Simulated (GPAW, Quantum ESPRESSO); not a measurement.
Consider SnP (Fm-3m).

```
Sn P
1.0
     0.00000    2.77934    2.77934
     2.77934    0.00000    2.77934
     2.77934    2.77934    0.00000
Sn P
1 1
Direct
  0.50000 0.50000 0.50000
  0.00000 0.00000 0.00000
```

Absorber: atom 1, with 6 P at 2.78 Å (octahedral, site symmetry m-3m). Method: Quantum ESPRESSO XSpectra, LDA, excited-electron core hole (neutral cell), 8-atom cell with 5.6 Å between holes, 4×4×4 k points, dipole transitions, Lorentzian half width 4.25 eV (not a setting of the program: the run's 0.4 eV curve was folded afterwards with a further Lorentzian).

**Question.** Predict the near-edge structure at the Sn K edge.

Main maxima up to 30 eV above the zero (height): 5.4 eV (1.10). A K edge sees empty p states on the absorber. 

The Sn K spectrum (energy from the energy zero of the input (xe0, at the border of filled and empty states); intensity scaled to a mean of 1 over the first 20 eV; folded afterwards to Lorentzian half width 4.25 eV; the points at xe0, where the cut of filled states can leave a spike, are interpolated):

```tsv
E (eV)	intensity
-2.0	0.47
-1.5	0.52
-1.0	0.57
-0.5	0.63
0.0	0.69
0.5	0.75
1.0	0.81
1.5	0.87
2.0	0.93
2.5	0.98
3.0	1.02
3.5	1.05
4.0	1.08
4.5	1.09
5.0	1.10
5.5	1.10
6.0	1.10
6.5	1.09
7.0	1.07
7.5	1.06
8.0	1.04
8.5	1.03
9.0	1.02
9.5	1.01
10.0	1.00
10.5	1.00
11.0	1.00
11.5	1.00
12.0	0.99
12.5	0.99
13.0	1.00
13.5	1.00
14.0	1.00
14.5	1.00
15.0	1.00
15.5	1.01
16.0	1.01
16.5	1.01
17.0	1.01
17.5	1.00
18.0	1.00
18.5	0.99
19.0	0.98
19.5	0.97
20.0	0.96
20.5	0.95
21.0	0.95
21.5	0.94
22.0	0.94
22.5	0.94
23.0	0.94
23.5	0.95
24.0	0.96
24.5	0.97
25.0	0.98
25.5	1.00
26.0	1.01
26.5	1.03
27.0	1.04
27.5	1.05
28.0	1.06
28.5	1.07
29.0	1.07
29.5	1.08
30.0	1.09
30.5	1.09
31.0	1.10
31.5	1.10
32.0	1.11
```

The primitive cell holds an odd number of electrons, so a spin-paired run has to come out metallic; that is right for a metal, but some such compounds are magnetic or distorted insulators. The holes are only 5.6 Å apart, so the shape is probably not converged with cell size; no larger cell was run here. Lifetime broadening is put in by hand, and intensities beyond about 20 eV depend on it and on the partial waves. The structure is a computed Materials Project entry and may be a hypothetical form.

Run times and hardware (LDA, SnP, cutoff 47 Ry), all on 4 MPI ranks of Arm Neoverse V2, shared host:

| program | run | atoms | k-mesh | core hole | wall time |
| --- | --- | --- | --- | --- | --- |
| Quantum ESPRESSO's pw.x | SCF | 2 | 8×8×8 | – | 3.8 s |
| Quantum ESPRESSO's pw.x | SCF | 8 | 5×5×5 | XCH | 21 s |
| Quantum ESPRESSO's xspectra.x | absorption spectrum | 8 | 4×4×4 | XCH | 43 s |

Each time is that of one step. Some steps read the files of earlier runs, which need not all be listed here.

[Banner, clock and machine lines of the logs are left out without a mark of their own.]

[Logs are printed without paths, hosts, clocks, repeated set-up lines and the standing remarks that a program may print on its own settings, such as how far it seeks lower states.]

[Hosts, paths, dates, database ids (printed as entryN), source tags and the programs' standing remarks are cut or masked in the printed files.]

[Lists of maxima count a maximum above −3 eV only where it reaches 4 % of the highest in the window and stands out from its surroundings by 2 % of it (1.5 % where it reaches 55 %); shoulders and weaker maxima are passed over, and of the rest the first, up to two pre-edge ones and the few strongest are named.]

[This study's Quantum ESPRESSO runs used version 7.5.]
